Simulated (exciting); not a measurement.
## F K-edge absorption of TlF, all-electron BSE

Aim: the F K absorption edge of TlF with the electron–hole interaction treated explicitly, and what each term of the kernel does.

Method: X-ray absorption, core-level Bethe-Salpeter equation, exchange and statically screened direct term, Tamm-Dancoff, all-electron LAPW+lo LDA, in exciting sodium.

**1. Starting point**

Symmetry: Fm-3m, No. 225, cubic system. Conventional cell: a = 5.548 Å, b = 5.548 Å, c = 5.548 Å, α = 90.00°, β = 90.00°, γ = 90.00°. Tl has 6 F at 2.77 Å nearest. Nearest to F lie 6 Tl at 2.77 Å. Farther neighbours and most contacts between anions are not listed.

As a file:

```cif
data_structure
_symmetry_space_group_name_H-M 'Fm-3m'
_symmetry_Int_Tables_number 225
_cell_length_a 5.5482
_cell_length_b 5.5482
_cell_length_c 5.5482
_cell_angle_alpha 90.000
_cell_angle_beta 90.000
_cell_angle_gamma 90.000
_cell_volume 170.79
loop_
_atom_site_label
_atom_site_type_symbol
_atom_site_symmetry_multiplicity
_atom_site_Wyckoff_symbol
_atom_site_fract_x
_atom_site_fract_y
_atom_site_fract_z
_atom_site_occupancy
Tl1 Tl 4 a 0.00000 0.00000 0.00000 1
F1 F 4 b 0.50000 0.00000 0.00000 1
```

Differences between curves are given as r.m.s. difference over r.m.s. height.

**2. The self-consistent potential**

The species files are the program's own, with muffin-tin radii set in the input.

input.xml

```
<input>
  <title>TlF</title>
  <structure speciespath="." autormt="false" epslat="1.0e-5">
    <crystal>
      <basevect>0.0000000000 5.2423310899 5.2423310899</basevect>
      <basevect>5.2423310899 0.0000000000 5.2423310899</basevect>
      <basevect>5.2423310899 5.2423310899 0.0000000000</basevect>
    </crystal>
    <species speciesfile="Tl.xml" rmt="2.300">
      <atom coord="0.0000000000 0.0000000000 0.0000000000"/>
    </species>
    <species speciesfile="F.xml" rmt="2.300">
      <atom coord="0.5000000000 0.5000000000 0.5000000000"/>
    </species>
  </structure>
  <groundstate do="fromscratch" xctype="LDA_PW" ngridk="4 4 4" rgkmax="7" gmaxvr="14" nempty="8" swidth="0.001" maxscl="100" epsengy="1e-5"/>
</input>
```

On the command line:

```sh
OMP_NUM_THREADS=1 mpirun -n 4 exciting
```

Numbers of over 12 decimals in the logs are rounded to 6 here.

What it wrote:

```text
EXCITING SODIUM started
********************************************************************************
* Ground-state run starting from atomic densities                              *
********************************************************************************
+ Starting initialization                                                      +
[... lattice and species ...]
 Spin treatment                             :    spin-unpolarised
 Number of Bravais lattice symmetries       :      48
[...]
+ Self-consistent loop stopped                                                 +
 STATE.OUT is written
********************************************************************************
* Groundstate module stopped                                                   *
********************************************************************************
 Total time spent (seconds)                 :        21.80
- CAUTION! Warnings have been written in file WARNING.OUT !                    -
| EXCITING SODIUM stopped                                                      =
[key lines of the parts left out:]
Total energy                               :    -20376.92575855
Fermi energy                               :         0.08658726
```

It took 24 s on 4 MPI ranks of Intel Xeon at 2.70GHz, shared host.

The warnings file holds hints only, no warning.

The mesh shows a gap of 1.86 eV. Core levels (Dirac, from the valence top):

```csv
atom,level,energy (eV)
F,1s1/2,-648.5
```

**3. A richer basis for the empty states**

Each species file gets more local orbitals, built from u and its energy derivative at 0.15 Ha and u at 0.9 Ha.

input.xml is that of step 2.

SPECIES.xml, added lines

```
<lo l="L">  <!-- L = 0, 1, 2, and 3 from Cs on -->
  <wf matchingOrder="0" trialEnergy="0.1500" searchE="false"/>
  <wf matchingOrder="1" trialEnergy="0.1500" searchE="false"/>
  <wf matchingOrder="0" trialEnergy="0.9000" searchE="false"/>
</lo>
```

On the command line:

```sh
OMP_NUM_THREADS=1 mpirun -n 4 exciting
```

What it wrote:

```text
EXCITING SODIUM started
********************************************************************************
* Ground-state run starting from atomic densities                              *
********************************************************************************
+ Starting initialization                                                      +
[... lattice and species ...]
 Spin treatment                             :    spin-unpolarised
 Number of Bravais lattice symmetries       :      48
[...]
+ Self-consistent loop stopped                                                 +
 STATE.OUT is written
********************************************************************************
* Groundstate module stopped                                                   *
********************************************************************************
 Total time spent (seconds)                 :        22.23
- CAUTION! Warnings have been written in file WARNING.OUT !                    -
| EXCITING SODIUM stopped                                                      =
[key lines of the parts left out:]
Total energy                               :    -20376.92616529
Fermi energy                               :         0.08695471
```

Elapsed: 24 s, on 4 MPI ranks.

Against the first ground state the total energy moves by -6 meV an atom and the gap by -0.01 eV.

**4. Screening, kernels and BSE for F atom 2**

The absorber has 6 Tl at 2.77 Å (octahedral, site symmetry m-3m).

input.xml: that of step 3 with these lines changed.

```diff
@@ -15,3 +15,20 @@
   </structure>
-  <groundstate do="fromscratch" xctype="LDA_PW" ngridk="4 4 4" rgkmax="7" gmaxvr="14" nempty="8" swidth="0.001" maxscl="100" epsengy="1e-5"/>
+  <groundstate do="skip" xctype="LDA_PW" ngridk="4 4 4" rgkmax="7" gmaxvr="14" nempty="8" swidth="0.001" maxscl="100" epsengy="1e-5"/>
+  <xs xstype="BSE" ngridk="5 5 5" ngridq="5 5 5" vkloff="0.097 0.273 0.493" rgkmax="7" nempty="21" gqmax="3" lmaxapwwf="5" lmaxemat="2" broad="0.01654" tevout="true">
+    <energywindow intv="23.457 25.074" points="439"/>
+    <screening screentype="full" nempty="39"/>
+    <BSE xas="true" xasspecies="2" xasatom="1" xasedge="K" bsetype="singlet" nstlxas="1 17"/>
+    <qpointset>
+      <qpoint>0 0 0</qpoint>
+    </qpointset>
+    <plan>
+      <doonly task="xsgeneigvec"/>
+      <doonly task="writepmatxs"/>
+      <doonly task="scrgeneigvec"/>
+      <doonly task="scrwritepmat"/>
+      <doonly task="screen"/>
+      <doonly task="scrcoulint"/>
+      <doonly task="exccoulint"/>
+    </plan>
+  </xs>
 </input>
```

input.xml for the last start (plan only)

```
  <plan>
    <doonly task="bse"/>
  </plan>
```

On the command line:

```sh
OMP_NUM_THREADS=1 mpirun -n 4 exciting
OMP_NUM_THREADS=4 exciting
```

What it wrote:

```text
| EXCITING SODIUM started for task xsgeneigvec ( 301)                          =
One-shot GS runs for BSE calculations
One-shot GS runs for k+qmt/2 grids
Info(xsgeneigvec): Generating eigenvectors for Q-point      1
Info(xsgeneigvec): Generation of eigenvectors finished
| EXCITING SODIUM started for task writepmatxs ( 320)                          =
Info(writepmatxs): Momentum matrix elements finished
| EXCITING SODIUM started for task scrgeneigvec ( 401)                         =
One-shot GS runs for BSE calculations
One-shot GS runs for k+qmt/2 grids
[...]
Info(setup_bse_block): Setting up RR part of hamiltonian
Info(setup_bse_block): Singlet spin state
Info(bse): Diagonalizing RR Hamiltonian (TDA)
Info(bse): Invoking Lapack routine ZHEEVR
      4250 eigen solutions found in the interval:
         i1=       1 i2=    4250
Info(bse): Writing excition energies and oscillator strengths to text file.
Info(makespectrum_dist): Making spectrum using formula for coupling with time reversed AR basis.
Info(makespectrum_dist): Using formalism for vanishing momentum transfer.
Info(writederived): Writing quantities derived from the macroscopic dielectric function.
Info(bselauncher): Spectrum finished for iqmt=  1
Info(bselauncher): All done for BSE type singlet
```

It took 16 min on 4 MPI ranks.

Wall time by task: xsgeneigvec 6.6 s, writepmatxs 9 s, scrgeneigvec 3.7 s, scrwritepmat 5.2 s, screen 75 s, scrcoulint 5.8 min, exccoulint 7 min, bse 88 s.

The F K spectrum of F atom 2 (energy from the Kohn–Sham onset, core level to the lowest empty state found on the meshes used, 650.31 eV; the ground-state mesh sets it, and the shifted mesh has its lowest transition 0.13 eV above it; Im ε scaled to the maximum of the singlet run; cut below the end of the band set):

```csv
E (eV),Im ε
-3.5,0.02
-3.0,0.03
-2.5,0.03
-2.0,0.05
-1.5,0.07
-1.0,0.11
-0.5,0.21
0.0,0.49
0.5,0.93
1.0,0.88
1.5,0.53
2.0,0.39
2.5,0.40
3.0,0.36
3.5,0.32
4.0,0.29
4.5,0.25
5.0,0.16
5.5,0.10
6.0,0.07
6.5,0.06
7.0,0.05
7.5,0.04
8.0,0.05
8.5,0.06
9.0,0.08
9.5,0.11
10.0,0.13
10.5,0.17
11.0,0.24
11.5,0.34
12.0,0.36
12.5,0.40
13.0,0.45
13.5,0.45
14.0,0.41
14.5,0.37
15.0,0.32
15.5,0.24
16.0,0.19
16.5,0.19
17.0,0.19
17.5,0.17
18.0,0.16
18.5,0.14
19.0,0.13
19.5,0.14
20.0,0.15
20.5,0.17
21.0,0.22
21.5,0.25
```

Maxima (height): 0.7 eV (1.00), 2.4 eV (0.41), 13.2 eV (0.46) and 21.4 eV (0.25).

The Hamiltonian has 4250 rows. The lowest groups of eigenvalues and the brightest ones, on the scale above (the program counts from the shifted mesh's onset, 0.13 eV higher). Core spinors bring spin-forbidden partners, so dark means forbidden by spin or by symmetry, and the shifted mesh splits states that symmetry would keep together:

```csv
energy (eV),states within 10 meV,relative strength
-0.378,2,0.011
-0.231,2,0.049
-0.145,2,0.081
-0.071,2,0.024
0.083,2,0.30
0.129,2,0.18
0.240,2,0.64
0.422,2,0.57
0.477,2,0.56
0.550,2,0.89
0.616,2,0.83
0.644,2,1.00
0.732,2,0.55
```

**5. Independent particles**

input.xml: that of step 4 with these lines changed.

```diff
@@ -19,3 +19,3 @@
     <screening screentype="full" nempty="39"/>
-    <BSE xas="true" xasspecies="2" xasatom="1" xasedge="K" bsetype="singlet" nstlxas="1 17"/>
+    <BSE xas="true" xasspecies="2" xasatom="1" xasedge="K" bsetype="IP" nstlxas="1 17"/>
     <qpointset>
@@ -24,9 +24,3 @@
     <plan>
-      <doonly task="xsgeneigvec"/>
-      <doonly task="writepmatxs"/>
-      <doonly task="scrgeneigvec"/>
-      <doonly task="scrwritepmat"/>
-      <doonly task="screen"/>
-      <doonly task="scrcoulint"/>
-      <doonly task="exccoulint"/>
+      <doonly task="bse"/>
     </plan>
```

On the command line:

```sh
OMP_NUM_THREADS=4 exciting
```

What it wrote:

```text
| EXCITING SODIUM started for task bse ( 445)                                  =
Info(bselauncher): Init time:    1.580951
Info(bselauncher): Setting up and diagonalizing BSE Hamiltonian.
Info(bselauncher): Using momentum transfer vectors from list :   1 to  1
Info(bselauncher): Distributing qmt-points over   1 processes.
Info(bselauncher): BSE type: IP
Info(bselauncher): Momentum transfer list index: iqmt=  1
Info(bselauncher): Momentum transfer: vqmtl=   0.000   0.000   0.000
Info(bse): Inspecting occupations...
Info(setranges_modxs): Number of non-reduced k-points:      125
[...]
highest unoccupied state:  30
  Opening gap with a scissor of:      0.000/H      0.000/eV
Info(select_transitions): Number of participating transitions:    4250
Info(bse): Selecting transitions...
Info(bse):bsegap (eV):   650.435523
Info(bse): IP requested, nothing much to do
Info(bse): Writing excition energies and oscillator strengths to text file.
Info(makespectrum_dist): Making spectrum using formula for coupling with time reversed AR basis.
Info(makespectrum_dist): Using formalism for vanishing momentum transfer.
Info(writederived): Writing quantities derived from the macroscopic dielectric function.
Info(bselauncher): Spectrum finished for iqmt=  1
Info(bselauncher): All done for BSE type IP
```

Run time: 3 s. Hardware: 4 threads.

Maxima (height): 2.1 eV (0.51), 5.1 eV (0.45) and 15.7 eV (0.51). Against the singlet run the r.m.s. difference is 68 %. Moving the earlier curve by +1.7 eV leaves 33 %. The highest maximum lies at 2.1 eV (0.51), against 0.7 eV (1.00).

**6. Exchange alone**

input.xml: that of step 5 with these lines changed.

```diff
@@ -19,3 +19,3 @@
     <screening screentype="full" nempty="39"/>
-    <BSE xas="true" xasspecies="2" xasatom="1" xasedge="K" bsetype="IP" nstlxas="1 17"/>
+    <BSE xas="true" xasspecies="2" xasatom="1" xasedge="K" bsetype="RPA" nstlxas="1 17"/>
     <qpointset>
```

On the command line:

```sh
OMP_NUM_THREADS=4 exciting
```

What it wrote:

```text
| EXCITING SODIUM started for task bse ( 445)                                  =
Info(bselauncher): Init time:    1.181881
Info(bselauncher): Setting up and diagonalizing BSE Hamiltonian.
Info(bselauncher): Using momentum transfer vectors from list :   1 to  1
Info(bselauncher): Distributing qmt-points over   1 processes.
Info(bselauncher): BSE type: RPA
Info(bselauncher): Momentum transfer list index: iqmt=  1
Info(bselauncher): Momentum transfer: vqmtl=   0.000   0.000   0.000
Info(bse): Inspecting occupations...
Info(setranges_modxs): Number of non-reduced k-points:      125
[...]
Info(setup_bse_block): Setting up RR part of hamiltonian
Info(setup_bse_block): Using RPA approximation
Info(bse): Diagonalizing RR Hamiltonian (TDA)
Info(bse): Invoking Lapack routine ZHEEVR
      4250 eigen solutions found in the interval:
         i1=       1 i2=    4250
Info(bse): Writing excition energies and oscillator strengths to text file.
Info(makespectrum_dist): Making spectrum using formula for coupling with time reversed AR basis.
Info(makespectrum_dist): Using formalism for vanishing momentum transfer.
Info(writederived): Writing quantities derived from the macroscopic dielectric function.
Info(bselauncher): Spectrum finished for iqmt=  1
Info(bselauncher): All done for BSE type RPA
```

The job ended after 88 s (4 threads).

Maxima (height): 2.1 eV (0.50), 3.2 eV (0.41), 5.1 eV (0.45) and 15.7 eV (0.51). The spectrum differs from the independent-particle run by 2 % r.m.s. The highest maximum lies at 15.7 eV (0.51), against 2.1 eV (0.51).

**7. Broadening**

Changed against the first singlet run: half width (eV) from 0.45 to 0.11.

input.xml: that of step 6 with these lines changed.

```diff
@@ -16,6 +16,6 @@
   <groundstate do="skip" xctype="LDA_PW" ngridk="4 4 4" rgkmax="7" gmaxvr="14" nempty="8" swidth="0.001" maxscl="100" epsengy="1e-5"/>
-  <xs xstype="BSE" ngridk="5 5 5" ngridq="5 5 5" vkloff="0.097 0.273 0.493" rgkmax="7" nempty="21" gqmax="3" lmaxapwwf="5" lmaxemat="2" broad="0.01654" tevout="true">
-    <energywindow intv="23.457 25.074" points="439"/>
+  <xs xstype="BSE" ngridk="5 5 5" ngridq="5 5 5" vkloff="0.097 0.273 0.493" rgkmax="7" nempty="21" gqmax="3" lmaxapwwf="5" lmaxemat="2" broad="0.00404" tevout="true">
+    <energywindow intv="23.457 25.074" points="1199"/>
     <screening screentype="full" nempty="39"/>
-    <BSE xas="true" xasspecies="2" xasatom="1" xasedge="K" bsetype="RPA" nstlxas="1 17"/>
+    <BSE xas="true" xasspecies="2" xasatom="1" xasedge="K" bsetype="singlet" nstlxas="1 17"/>
     <qpointset>
```

On the command line:

```sh
OMP_NUM_THREADS=4 exciting
```

What it wrote:

```text
| EXCITING SODIUM started for task bse ( 445)                                  =
Info(bselauncher): Init time:    1.717480
Info(bselauncher): Setting up and diagonalizing BSE Hamiltonian.
Info(bselauncher): Using momentum transfer vectors from list :   1 to  1
Info(bselauncher): Distributing qmt-points over   1 processes.
Info(bselauncher): BSE type: singlet
Info(bselauncher): Momentum transfer list index: iqmt=  1
Info(bselauncher): Momentum transfer: vqmtl=   0.000   0.000   0.000
Info(bse): Inspecting occupations...
[...]
Info(setup_bse_block): Setting up RR part of hamiltonian
Info(setup_bse_block): Singlet spin state
Info(bse): Diagonalizing RR Hamiltonian (TDA)
Info(bse): Invoking Lapack routine ZHEEVR
      4250 eigen solutions found in the interval:
         i1=       1 i2=    4250
Info(bse): Writing excition energies and oscillator strengths to text file.
Info(makespectrum_dist): Making spectrum using formula for coupling with time reversed AR basis.
Info(makespectrum_dist): Using formalism for vanishing momentum transfer.
Info(writederived): Writing quantities derived from the macroscopic dielectric function.
Info(bselauncher): Spectrum finished for iqmt=  1
Info(bselauncher): All done for BSE type singlet
```

Wall time 1.7 min (4 threads).

The spectrum differs from the singlet run by 37 % r.m.s. The highest maximum lies at 0.7 eV (1.96), against 0.7 eV (1.00). Only the width of each line changes; the area stays. A table step wider than the lines misses their tops.

```csv
E (eV),first run,this run
-3.0,0.03,0.01
-2.0,0.05,0.01
-1.0,0.11,0.03
0.0,0.49,0.35
1.0,0.88,1.22
2.0,0.39,0.29
3.0,0.36,0.35
4.0,0.29,0.28
5.0,0.16,0.12
6.0,0.07,0.04
7.0,0.05,0.02
8.0,0.05,0.02
9.0,0.08,0.05
10.0,0.13,0.11
11.0,0.24,0.19
12.0,0.36,0.34
13.0,0.45,0.56
14.0,0.41,0.44
15.0,0.32,0.37
16.0,0.19,0.15
17.0,0.19,0.21
18.0,0.16,0.14
19.0,0.13,0.10
20.0,0.15,0.12
21.0,0.22,0.25
```

**8. The levels of theory side by side**

```csv
level,curve passes 0.15 (eV),highest maximum (eV),its height
IP,0.9,2.1,0.51
RPA,0.9,15.7,0.51
singlet,-0.7,0.7,1.00
```

```csv
E (eV),IP,RPA,singlet
-3.0,0.01,0.01,0.03
-2.0,0.02,0.02,0.05
-1.0,0.03,0.02,0.11
0.0,0.06,0.05,0.49
1.0,0.17,0.17,0.88
2.0,0.49,0.48,0.39
3.0,0.41,0.41,0.36
4.0,0.41,0.40,0.29
5.0,0.45,0.45,0.16
6.0,0.22,0.23,0.07
7.0,0.09,0.09,0.05
8.0,0.05,0.05,0.05
9.0,0.05,0.05,0.08
10.0,0.07,0.07,0.13
11.0,0.09,0.09,0.24
12.0,0.16,0.16,0.36
13.0,0.22,0.22,0.45
14.0,0.35,0.34,0.41
15.0,0.44,0.44,0.32
16.0,0.46,0.46,0.19
17.0,0.28,0.29,0.19
18.0,0.26,0.27,0.16
19.0,0.23,0.23,0.13
20.0,0.21,0.21,0.15
21.0,0.19,0.19,0.22
```

**9. What came out**

```yaml
absorber_and_edge: F K, atom 2
surroundings: 6 Tl at 2.77 Å (octahedral, site symmetry m-3m)
first_bright_state: -0.14 eV from the Kohn–Sham onset, on this mesh
highest_maximum: 0.7 eV
cost_of_the_bse_run: 16 min on 4 MPI ranks of Intel Xeon at 2.70GHz, shared host; the last task ran on as many threads
```

What this shows: Is a core exciton bound? Undecided on this mesh: the first bright state (over 5 % of the brightest) lies at -0.14 eV from the Kohn–Sham onset and at -0.27 eV from the lowest bare transition of its own mesh; weaker or dark states reach down to -0.38 eV. Changing the half width (eV) from 0.45 to 0.11 alters the spectrum by 37 % r.m.s. Exchange alone changes the independent-particle spectrum by 1.6 % r.m.s. A mesh of 125 points doesn't converge binding energies. The kernel cutoff is low for a compact core orbital, so the effect of exchange is a lower bound. The zero comes from the unshifted 4×4×4 ground-state mesh; it is exact only where the band minimum lies on that mesh. The Kohn–Sham onset, 650 eV, is no photon energy: the scale needs a rigid shift. Bands and screening come from semilocal DFT, whose small gap overscreens. Vibrations and energy-dependent lifetimes are left out. The structure is a Materials Project entry, computed there, and may be a hypothetical form.

[Banner, clock and machine lines of the logs are left out without a mark of their own.]

[Logs are printed without paths, hosts, clocks, repeated set-up lines and the standing remarks that a program may print on its own settings, such as how far it seeks lower states.]

[Hosts, paths, dates, database ids (printed as entryN), source tags and the programs' standing remarks are cut or masked in the printed files.]
